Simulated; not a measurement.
Two G0W0 runs on Cs2LiScF6 (Fm-3m).

```xyz
10
Lattice="0.0000 4.3957 4.3957 4.3957 0.0000 4.3957 4.3957 4.3957 0.0000" Properties=species:S:1:pos:R:3 pbc="T T T"
Cs    6.5936    6.5936    6.5936
Cs    2.1979    2.1979    2.1979
Li    4.3957    4.3957    4.3957
Sc    0.0000    0.0000    0.0000
F     2.0631    4.3957    4.3957
F     4.3957    4.3957    2.0631
F     6.7284    4.3957    4.3957
F     4.3957    2.0631    4.3957
F     4.3957    6.7284    4.3957
F     4.3957    4.3957    6.7284
```

The cell and positions are those that the Materials Project relaxed with its own functionals (PBE, PBE+U or r2SCAN), kept fixed. Spin-orbit coupling is left out unless a run names it.

The first (start PBE with 10 % screened exact exchange, 2×2×2 mesh, 708 empty bands, screening to 150 eV, PAW set soft_1 files; 1 × NVIDIA H100 80GB HBM3 (shared by 6 runs) with 2 threads of AMD EPYC 7R13 (Zen 3), shared host) gave, on its mesh: starting gap 7.62 eV, G0W0 gap 11.57 eV, RPA ε∞ (mean) 2.21, 37 s.

The second changes start from PBE with 10 % screened exact exchange to PBE+U(Sc-d,8). What does it give?

It gave: starting gap 7.45 eV, G0W0 gap 10.73 eV, RPA ε∞ (mean) 2.26, 17 s. The G0W0 gap moves by −0.84 eV, −0.17 eV from the start and −0.67 eV from the correction. Σc changes by +0.67 eV at the valence top and +2.12 eV at the conduction bottom, and Σx − Vxc between them by −2.12 eV.

Limits: not at the basis limit; no spin-orbit coupling; coarse k mesh.

[Paths, hosts, dates, memory and timing lines, banners, echoed tables and standing remarks are left out of the program output.]

[Logs are printed without paths, hosts, clocks, repeated set-up lines and the standing remarks that a program may print on its own settings, such as how far it seeks lower states.]

[Runs of the session that timed out or met a known fault of the program may be left out.]

[Cells called generated may have been cut or substituted from an entry of the Crystallography Open Database or the Materials Project.]

[Hosts, paths, dates, database ids (printed as entryN), source tags and the programs' standing remarks are cut or masked in the printed files.]
